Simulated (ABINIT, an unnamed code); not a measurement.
## Tc: heat capacity C_V against temperature, fitted and tested on a withheld row

System: Tc, 2 Tc in the cell, space group P6_3/mmc. Cell as run: a = 2.755, b = 2.755, c = 4.399 Å, angles 90.0, 90.0, 120.0°, 2 atoms.

Method: DFT PBE, scalar-relativistic, plane waves, PseudoDojo norm-conserving pseudopotentials (ABINIT 10.8.3). Settings shared by all rows: cutoff 38 Ha, 12×12×6 k-mesh, nonlocal form Legendre, Gaussian occupations, smearing width 0.01 Ha, 3×3×2 q-mesh, DOS mesh 19×19×10. The base run prints -0.61 GPa, mostly the error of a finite basis; the relaxation, with a smoothed and higher cutoff, had brought the cell to rest. ABINIT PseudoDojo and the unnamed code, PseudoDojo differ by 0.8 cm⁻¹ in the root mean square and by 1.1 cm⁻¹ at most, 0.5 % of the highest mode compared (acoustic modes at Γ left out; ABINIT's values are those before the sum rule). These are harmonic frequencies at zero temperature: anharmonic shifts and linewidths and thermal expansion are left out. Electron-phonon sums were run after this but are left out, since no second program bore their λ out within 30 %; a λ that a log prints is not taken as a result. The cutoff lies under the value recommended for these files.

Harmonic thermodynamic functions per atom, summed over the density of states scaled to three modes an atom; melting is ignored.

Computed values, one withheld:

```tsv
temperature (K)	heat capacity C_V (J/mol-atom/K)
0	0.00
50	6.56
100	16.51
200	22.32
300	23.73
400	24.25
500	?
600	24.63
700	24.71
800	24.77
900	24.80
1000	24.83
```

**Question.** Choose a law, fit it, and give the withheld heat capacity C_V (temperature = 500 K).

**Law.** At high temperature the harmonic heat capacity approaches 3R as C_V = 3R (1 − Θ²/20T² + b/T⁴), a parabola in 1/T², with Θ the second-moment Debye temperature. Only rows above 0.85 × 3R are used. In symbols, C_V = c0 + c1 w + c2 w², w = 10⁴/T², with heat capacity C_V in J/mol-atom/K.

**Fit.** Least squares on 8 rows gives c0 = 24.9406, c1 = -11.235 and c2 = 3.0113.

```tsv
temperature (K)	w	computed	fit	computed − fit
200	0.25	22.32	22.320	0.000
300	0.11111	23.73	23.729	0.001
400	0.0625	24.25	24.250	0.000
600	0.027778	24.63	24.631	-0.001
700	0.020408	24.71	24.713	-0.003
800	0.015625	24.77	24.766	0.004
900	0.012346	24.80	24.802	-0.002
1000	0.01	24.83	24.829	0.001
```

The intercept, 24.94, stands against 3R = 24.94 J/(mol K). From the linear term, Θ = √(−20 × 10⁴ c1 / c0) = 300 K.

**Prediction.** At temperature = 500 K, w = 0.04, so the law predicts 24.496 J/mol-atom/K. The computed value is 24.50 J/mol-atom/K, within one unit of its last digit of the prediction. The row lies between fitted rows, so this is an interpolation. The miss is of the size of the rounding of the printed values.

Wall times in the study that this comes from, which may hold more runs than are used here (ABINIT, PBE, Tc, 2 atoms, k-mesh 12×12×6, cutoff 38 Ha), on shared hosts:

| run | q-mesh | hardware | wall time |
| --- | --- | --- | --- |
| single point | – | 16 MPI ranks of Arm Neoverse V2 | 9.2 s |
| phonons by linear response | 3×3×2 | 16 MPI ranks of Arm Neoverse V2 | 16 min |
| phonon density of states | 3×3×2 | 1 thread of Arm Neoverse V2 | 0.69 s |

Each time is that of one step. Some steps read the files of earlier runs, which need not all be listed here.

[Host names and launcher messages were left out of these logs when they were recorded.]

[Logs are printed without paths, hosts, clocks, repeated set-up lines and the standing remarks that a program may print on its own settings, such as how far it seeks lower states.]

[Hosts, paths, dates, database ids (printed as entryN), source tags and the programs' standing remarks are cut or masked in the printed files.]
